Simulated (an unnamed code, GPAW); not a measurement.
# TiO2 (model structure) sheet: optical absorption, part 2 of 2

Wanted: the polarisability per area and the absorbance of a TiO2 (model structure) sheet. The structure is a model built here, which may or may not match a known phase. The cell is first relaxed with the unnamed code.

GPAW 26.7.0; DFT, PBE, plane-wave PAW (GPAW data sets), scalar-relativistic, RPA, optical limit.

So far: Set-up; Relaxation.

**3. Ground state**

The self-consistent density comes first; it also tells whether there is a gap, which decides the occupations and the need for a Drude term.

This step: DFT, PBE, plane-wave PAW (GPAW data sets), scalar-relativistic, ground state (GPAW 26.7.0).

The cell differs from the one that the last finished run ended in (c 28.414 → 18.848 Å).

Contents of gs.py:

```python
from ase import Atoms
from ase.dft.bandgap import bandgap
from gpaw import GPAW, PW, FermiDirac

atoms = Atoms(['Ti', 'O', 'O'],
              cell=[[2.98919477, 0.00000000, 0.00000000],
                    [-1.49459738, 2.58871861, 0.00000000],
                    [0.00000000, 0.00000000, 18.84750000]],
              scaled_positions=[[0.00000000, 0.00000000, 0.50000000],
                                [0.33333333, 0.66666667, 0.44879668],
                                [0.66666667, 0.33333333, 0.55120332]],
              pbc=[True, True, False])
atoms.calc = GPAW(mode=PW(500), xc='PBE', kpts={'size': (9, 9, 1), 'gamma': True},
                  occupations=FermiDirac(0.05), maxiter=150, txt='gs.txt')
print('energy (eV)', atoms.get_potential_energy())
print('Fermi level (eV)', atoms.calc.get_fermi_level())
print('valence electrons', atoms.calc.get_number_of_electrons())
print('gap (eV)', bandgap(atoms.calc, output=None)[0])
print('direct gap (eV)', bandgap(atoms.calc, direct=True, output=None)[0])
atoms.calc.write('gs.gpw')
```

Command:

```
$ OMP_NUM_THREADS=1 python gs.py
```

Numbers of over 12 decimals in the logs are rounded to 6 here.

What it wrote:

```text
__  _  _
 | _ |_)|_||  |
 |__||  | ||/\| - 26.7.0

Versions:
  Python: 3.12.14
  ASE:    3.29.0
  Numpy:  2.5.5
  Scipy:  1.18.1
  Libxc:  7.0.0

Input parameters:
  mode=PW(ecut=500.0),
  kpts=MonkhorstPack(size=(9, 9, 1), gamma=True),
  maxiter=150,
  occupations=Occupations(name='fermi-dirac', width=0.05, fixmagmom=False),
  xc=XC(name='PBE')

Diagonalizing LCAO Hamiltonian
Converting LCAO to pw mode

           O

       Ti

Atoms  # Å, Bohr magnetons
|   | symbol |         x |        y |         z |    initial magnetic moments |
| 0 |     Ti |  0.000000 | 0.000000 |  9.423750 | ( 0.0000,  0.0000,  0.0000) |
| 1 |      O | -0.000000 | 1.725812 |  8.458695 | ( 0.0000,  0.0000,  0.0000) |
| 2 |      O |  1.494597 | 0.862906 | 10.388805 | ( 0.0000,  0.0000,  0.0000) |

Unit cell  # Å
| periodic |         x |        y |         z |   lengths |     angles |
|      yes |  2.989195 | 0.000000 |  0.000000 |  2.989195 |  90.000000 |
|      yes | -1.494597 | 2.588719 |  0.000000 |  2.989195 |  90.000000 |
|       no |  0.000000 | 0.000000 | 18.847500 | 18.847500 | 120.000000 |

Number of symmetries: 4
Symmetry operations  # r_c * U_cc + t_c -> r_c
|   | kind |            matrix            |
| 0 |  E   |  1, 0, 0,  0, 1, 0,  0, 0, 1 |
| 1 |  C2  |  0, 1, 0,  1, 0, 0,  0, 0,-1 |
| 2 |  σ   |  0,-1, 0, -1, 0, 0,  0, 0, 1 |
| 3 |  i   | -1, 0, 0,  0,-1, 0,  0, 0,-1 |

BZ-sampling:
  Number of BZ points: 81
  Number of IBZ points: 25

  Monkhorst-Pack size: [9, 9, 1]
  Monkhorst-Pack shift: [0, 0, 0]

K-points  # in reciprocal-cell coordinates
|     |                                coordinates |     weight |
|   0 | (  0.00000000,   0.00000000,   0.00000000) | 0.01234568 |
|   1 | (  0.11111111,  -0.11111111,   0.00000000) | 0.02469136 |
|   2 | (  0.11111111,   0.00000000,   0.00000000) | 0.04938272 |
|   3 | (  0.11111111,   0.11111111,   0.00000000) | 0.02469136 |
|   4 | (  0.22222222,  -0.22222222,   0.00000000) | 0.02469136 |
|   5 | (  0.22222222,  -0.11111111,   0.00000000) | 0.04938272 |
|   6 | (  0.22222222,   0.00000000,   0.00000000) | 0.04938272 |
|   7 | (  0.22222222,   0.11111111,   0.00000000) | 0.04938272 |
|   8 | (  0.22222222,   0.22222222,   0.00000000) | 0.02469136 |
|   9 | (  0.33333333,  -0.33333333,   0.00000000) | 0.02469136 |
| ... |                                            |            |
|  24 | (  0.44444444,   0.44444444,   0.00000000) | 0.02469136 |

Plane wave coefficients: 3801
Cutoff: 500.0 eV

Spin-components: 1 (collinear spins)
Bands:           19
Projectors:      16
Spin-degeneracy: 2
Datatype:        complex128

Parallelization:
  kpt:    1
  domain: 1
  band:   1

Density:
  Valence electrons: 24.0
  Components: 1
  Grid points: [16 16 98]
  Charge: 0.0  # |e|

Potential:
  Grid points: [16 16 98]

species:
  Ti:
    name:    Titanium
    id:
    Z:       22.0
    valence: 12
    core:    10
    charge:  0.0  # [|e|]
    compensation charges:
      type: gauss
      rc: 0.38  # [Å]
      lmax: 2
    cutoffs:
      filter: 2.23  # [Å]
      core: 1.02  # [Å]
    projectors
    | kind |    occ | energy [eV] | rcut [Å] |
    |   3s |  2.000 |     -62.623 |    1.270 |
    |   4s |  2.000 |      -4.466 |    1.270 |
    |   3p |  6.000 |     -38.862 |    1.058 |
    |   4p |  0.000 |      -1.466 |    1.058 |
    |   3d |  2.000 |      -4.258 |    1.058 |
    |    d |        |      22.953 |    1.058 |

    Using partial waves for Ti as LCAO basis

  O:
    name:    Oxygen
    id:
    Z:       8.0
    valence: 6
    core:    2
    charge:  0.0  # [|e|]
    compensation charges:
      type: gauss
      rc: 0.21  # [Å]
      lmax: 2
    cutoffs:
      filter: 1.17  # [Å]
      core: 0.83  # [Å]
    projectors
    | kind |    occ | energy [eV] | rcut [Å] |
    |   2s |  2.000 |     -23.961 |    0.688 |
    |   2p |  4.000 |      -9.029 |    0.598 |
    |    s |        |       3.251 |    0.688 |
    |    p |        |      18.182 |    0.598 |
    |    d |        |       0.000 |    0.619 |

    Using partial waves for O as LCAO basis

Reference energy: -27305.718884  # eV

eigensolver:
  PPCG
  Converge bands: occupied
  niter=2

density mixing:
  MSR1-Mixer
  Pratt-step length: 0.05
  Maximum mixing coefficient: 0.75
  Old densities: 10
  SVD Regularization: 0.005
  Good broyden scale: 1.0
  Trust region scale: 1.0
  Backstep threshold: 4.0
  History deletion threshold: 6.0
  Fourier metric: weight=20.0, sigma=0.015

occupation numbers:
  Fermi-Dirac:
    width: 0.0500  # eV

poisson solver:
  ecut: 4000.0  # eV

xc functional:
  name: PBE with 2 nearest neighbor stencil

convergence criteria:
- Maximum [total energy] change in last 3 cyles: 0.0005 eV / valence electron
- Maximum integral of absolute [dens]ity change: 0.0001 electrons / valence electron
- Maximum integral of absolute [eigenst]ate change: 4e-08 eV^2 / valence electron
maximum number of iterations: 150

SCF iterations
|iter     |      energy | eigst |  dens |
|iter:   1||  -29.099768 | -0.18 |       |
|iter:   2||  -27.691806 | -1.77 | -0.80 |
|iter:   3||  -25.102317 | -0.70 | -0.86 |
|iter:   4||  -24.930352 | -1.79 | -1.35 |
|iter:   5||  -24.912269 | -2.34 | -1.57 |
|iter:   6||  -24.907705 | -3.11 | -1.98 |
|iter:   7||  -24.907829c| -4.17 | -2.72 |
|iter:   8||  -24.907840c| -4.92 | -3.39 |
|iter:   9||  -24.907841c| -5.38 | -3.83 |
|iter:  10||  -24.907841c| -5.93 | -4.62c|
|iter:  11||  -24.907841c| -6.36 | -5.26c|
|iter:  12||  -24.907841c| -6.84 | -5.90c|
|iter:  13||  -24.907841c| -7.25 | -6.45c|
|iter:  14||  -24.907841c| -7.61c| -6.84c|

Converged in 14 steps
Energy contributions relative to reference atoms: (reference = -27305.718884)

Energy contributions:
  Kinetic:          21.840672
  Coulomb:         -26.027914
  Zero:              0.206465
  External:          0.000000
  Xc:              -20.927064
  Entropy:          -0.000000
  Spinorbit:         0.000000
  ----------------------------
  Free energy:     -24.907841
  Extrapolated:    -24.907841

dipole moment: (-4.814139, -8.338333, 0.000005)  # |e|*Ang

Fermi level: -4.381
Eigenvalues  # (at kpt = [0.000, 0.000, 0.000])
| band index |      eig [eV] | occ [0-2] |
|          0 |       -61.762 |     2.000 |
|        ... |               |           |
|          4 |       -22.892 |     2.000 |
|          5 |       -21.138 |     2.000 |
|          6 |        -9.092 |     2.000 |
|          7 |        -9.076 |     2.000 |
|          8 |        -9.076 |     2.000 |
|          9 |        -6.109 |     2.000 |
|         10 |        -5.644 |     2.000 |
|         11 |        -5.644 |     2.000 |
|         12 |        -2.736 |     0.000 |
|         13 |        -2.736 |     0.000 |
|         14 |        -1.029 |     0.000 |
|         15 |         1.440 |     0.000 |
|         16 |         1.440 |     0.000 |
|         17 |         1.921 |     0.000 |
|         18 |         2.410 |     0.000 |

Gap: 2.764 eV
Transition (v -> c):
  (s=0, k=7, n=11, [0.22, 0.11, 0.00]) -> (s=0, k=0, n=12, [0.00, 0.00, 0.00])
Direct/indirect transitions are different
Direct gap: 2.908 eV
Transition at: (s=0, k=0, n=11, [0.00, 0.00, 0.00])
vacuum-level: 2.845  # V

--- standard output ---
energy (eV) -24.907841
Fermi level (eV) -4.381373
valence electrons 24.0
gap (eV) 2.763588
direct gap (eV) 2.907631
```

Read-outs, printed or worked out from the files:

* energy: -24.91 eV
* Fermi energy: -4.381 eV
* gap on the k-mesh: 2.764 eV
* direct gap on the mesh: 2.908 eV
* electrons: 24

There is a gap, 2.76 eV on this mesh (points off the mesh can give less), so no carriers' term is needed.

**4. Bands for the response**

The response needs many more empty bands than the density does.

This step: DFT, PBE, plane-wave PAW (GPAW data sets), scalar-relativistic, bands at fixed density (GPAW 26.7.0).

Contents of nscf.py:

```python
from ase.dft.bandgap import bandgap
from gpaw import GPAW, FermiDirac

calc = GPAW('gs.gpw').fixed_density(kpts={'size': (24, 24, 1), 'gamma': True}, nbands=48, convergence={'bands': 42},
                                    occupations=FermiDirac(0.001), txt='nscf.txt')
print('gap (eV)', bandgap(calc, output=None)[0])
print('direct gap (eV)', bandgap(calc, direct=True, output=None)[0])
print('top band over the Fermi level (eV)', min(calc.get_eigenvalues(kpt=k)[41] for k in range(len(calc.get_ibz_k_points()))) - calc.get_fermi_level())
calc.write('full.gpw', mode='all')
```

Command:

```
$ OMP_NUM_THREADS=1 python nscf.py
```

What it wrote:

```text
Diagonalizing LCAO Hamiltonian
Converting LCAO to pw mode
convergence criteria:
- Maximum integral of absolute [eigenst]ate change: 4e-08 eV^2 / valence electron
maximum number of iterations: 150

SCF iterations
|iter     |      energy | eigst |  dens |
|iter:   1||             | +3.37 |       |
|iter:   2||             | +1.96 |       |
|iter:   3||             | +0.98 |       |
|iter:   4||             | -0.10 |       |
|iter:   5||             | -1.15 |       |
|iter:   6||             | -2.00 |       |
|iter:   7||             | -2.79 |       |
|iter:   8||             | -3.43 |       |
|iter:   9||             | -4.01 |       |
|iter:  10||             | -4.47 |       |
|iter:  11||             | -4.91 |       |
|iter:  12||             | -5.35 |       |
|iter:  13||             | -5.86 |       |
|iter:  14||             | -6.35 |       |
|iter:  15||             | -6.87 |       |
|iter:  16||             | -7.44c|       |
SCF steps: 16
  __  _  _
 | _ |_)|_||  |
 |__||  | ||/\| - 26.7.0

Versions:
  Python: 3.12.14
  ASE:    3.29.0
  Numpy:  2.5.5
  Scipy:  1.18.1
  Libxc:  7.0.0

Input parameters:
  mode=PW(ecut=500.0),
  convergence={'bands': 42},
  gpts=array([16, 16, 98]),
  kpts=MonkhorstPack(size=(24, 24, 1), gamma=True),
  maxiter=150,
  nbands=48,
  occupations=Occupations(name='fermi-dirac', width=0.001, fixmagmom=False),
  parallel={},
  xc=XC(name='PBE')

--- standard output ---
gap (eV) 2.718141
direct gap (eV) 2.907631
top band over the Fermi level (eV) 19.960770
```

Read-outs, printed or worked out from the files:

- gap on the k-mesh: 2.718 eV

**5. Dielectric function, RPA**

Local fields let the induced charge screen the field inside the cell, which as a rule lowers ε, most along directions where the density is uneven.

This step: DFT, PBE, plane-wave PAW (GPAW data sets), scalar-relativistic, RPA, optical limit (GPAW 26.7.0).

Contents of df.py:

```python
from gpaw.response.df import DielectricFunction

df = DielectricFunction('full.gpw', frequencies={'type': 'nonlinear', 'domega0': 0.03, 'omega2': 8},
                        ecut=50,
                        eta=0.05,
                        nbands=42,
                        truncation='2D',
                        txt='df.txt')
for direction in ['x', 'z']:
    df.get_polarizability(xc='RPA', direction=direction, filename=f'df_{direction}.csv')
```

Command:

```
$ OMP_NUM_THREADS=1 python df.py
```

What it wrote:

```text
Using integrator: PointIntegrator
NonLinearFrequencyDescriptor(from 0.000 to 85.358 eV, 526 points)
Nonperiodic BCs:  [False False  True]
Using integrator: PointIntegrator
NonLinearFrequencyDescriptor(from 0.000 to 85.358 eV, 526 points)
Nonperiodic BCs:  [False False  True]

Calculating chi0 body with:
    Ground state adapter containing:
    Number of spins: 1
    Number of kpoints: 576
    Number of irreducible kpoints: 157
    Number of completely occupied states: 12
    Number of partially occupied states: 12

    Linear response parametrization:
    q_c: [0.0, 0.0, 0.0]
    Number of frequency points: 526
    Planewave cutoff: 50.0
    Number of bands: 42
    Number of planewaves: 123
    Broadening (eta): 0.05

Integrating chi0 body.

Symmetries of q_c:
    Direct symmetries (Uq -> q): 4
    Indirect symmetries (TUq -> q): 0
In total 4 allowed symmetries.

157 groups of equivalent kpoints. 72.743056% reduction.

Integral kind: spectral function

Calculating chi0 optical extensions with:
    Ground state adapter containing:
    Number of spins: 1
    Number of kpoints: 576
    Number of irreducible kpoints: 157
    Number of completely occupied states: 12
    Number of partially occupied states: 12

    Linear response parametrization:
    Number of frequency points: 526
    Planewave cutoff: 50.0
    Number of bands: 42
    Number of planewaves: 123
    Broadening (eta): 0.05
Integrating chi0 head and wings.

Symmetries of q_c:
    Direct symmetries (Uq -> q): 4
    Indirect symmetries (TUq -> q): 0
In total 4 allowed symmetries.

157 groups of equivalent kpoints. 72.743056% reduction.

Integral kind: spectral function wings
```

Numbers from this step:

```
static polarisability along x : 1.964 Å
```

The absorbance of the free sheet, E ∥ x has structure finer than the step of the table below, so its rows give means over 0.5 eV, whole bins alone (the curve runs from 0 to 19.9 eV). Peaks (eV: height): 3.68: 6.00, 4.42: 10.6, 5.51: 8.86, 6.07: 13.4, 7.15: 15.6, 8.03: 13.1, 9.75: 7.09.

Sum at mesh points, not converged in k; values under the direct gap are tails of Lorentzian lines. The absorbance of the free sheet, E ∥ x by photon energy; means over each step:

photon energy (eV), absorbance of the free sheet, E ∥ x (%) and a bar:
```
      0.5        0.0 
      1.0        0.0 
      1.5        0.0 
      2.0        0.0 
      2.5        0.1 
      3.0        1.9 ####
      3.5        4.5 ##########
      4.0        4.7 ##########
      4.5        8.7 ###################
      5.0        6.7 ##############
      5.5        6.9 ###############
      6.0        9.6 ####################
      6.5       11.8 #########################
      7.0       14.1 ##############################
      7.5       10.2 ######################
      8.0        9.7 #####################
      8.5        4.7 ##########
      9.0        4.2 #########
      9.5        4.1 #########
     10.0        3.7 ########
     10.5        1.6 ###
     11.0        1.0 ##
     11.5        1.0 ##
     12.0        1.4 ###
     12.5        1.6 ###
     13.0        1.7 ####
     13.5        2.0 ####
     14.0        2.5 #####
     14.5        2.9 ######
     15.0        3.5 ########
     15.5        3.7 ########
     16.0        3.6 ########
     16.5        3.6 ########
     17.0        4.2 #########
     17.5        4.3 #########
     18.0        4.8 ##########
     18.5        4.8 ##########
     19.0        4.7 ##########
     19.5        4.6 ##########
```

The Im polarisability per area has structure finer than the step of the table below, so its rows give means over 1 eV, whole bins alone (the curve runs from 0 to 19.9 eV). Peaks (eV: height): E ∥ x 3.7: 2.73, 4.4: 4.24, 5.0: 2.62, 5.5: 2.77, 6.1: 4.04, 7.2: 4.08, 8.0: 2.98; E ∥ z 11.9: 0.387, 12.1: 0.424, 15.3: 0.248, 19.6: 0.194.

Sum at mesh points, not converged in k; values under the direct gap are tails of Lorentzian lines. The Im polarisability per area by photon energy; means over each step:

```tsv
photon energy (eV)	E ∥ x (Å)	E ∥ z (Å)
1	0.00890	7.1e-5
2	0.0315	1.5e-4
3	1.02	4.9e-4
4	2.48	0.00204
5	2.38	0.00558
6	2.76	0.00957
7	3.39	0.00939
8	1.78	0.0375
9	0.764	0.0472
10	0.593	0.0382
11	0.154	0.0638
12	0.179	0.279
13	0.223	0.161
14	0.271	0.172
15	0.372	0.201
16	0.363	0.142
17	0.397	0.125
18	0.430	0.131
19	0.410	0.140
```

**6. Outcome**

```
static polarisability along x : 1.96 Å
```

At this level (PBE, RPA) the TiO2 sheet has a static in-plane polarisability of 1.96 Å and absorbs 0.1 % of green light at normal incidence. On the mesh the gap is 2.72 eV and the least direct gap 2.91 eV, so on this mesh the band edges lie at different points. Excitons and phonon-assisted transitions are missing; PBE gaps are as a rule too small, which pulls the onset down and the polarisability up. The curves end at 20 eV, about where the summed bands run out. GPAW gives the polarisability directly, with the Coulomb interaction cut off across the sheet. In this version of GPAW the matrix elements of the optical limit are incomplete, which can lower ε − 1 by up to a tenth where first-row anions or d states rule, and shift it by more in d metals. The sum runs over mesh points 0.10 Å⁻¹ apart with no interpolation, so peaks are partly noise of the mesh and static values carry its error.

[Machine, clock and banner lines and Python warnings are left out of the logs.]

[Logs are printed without paths, hosts, clocks, repeated set-up lines and the standing remarks that a program may print on its own settings, such as how far it seeks lower states.]

[Hosts, paths, dates, database ids (printed as entryN), source tags and the programs' standing remarks are cut or masked in the printed files.]
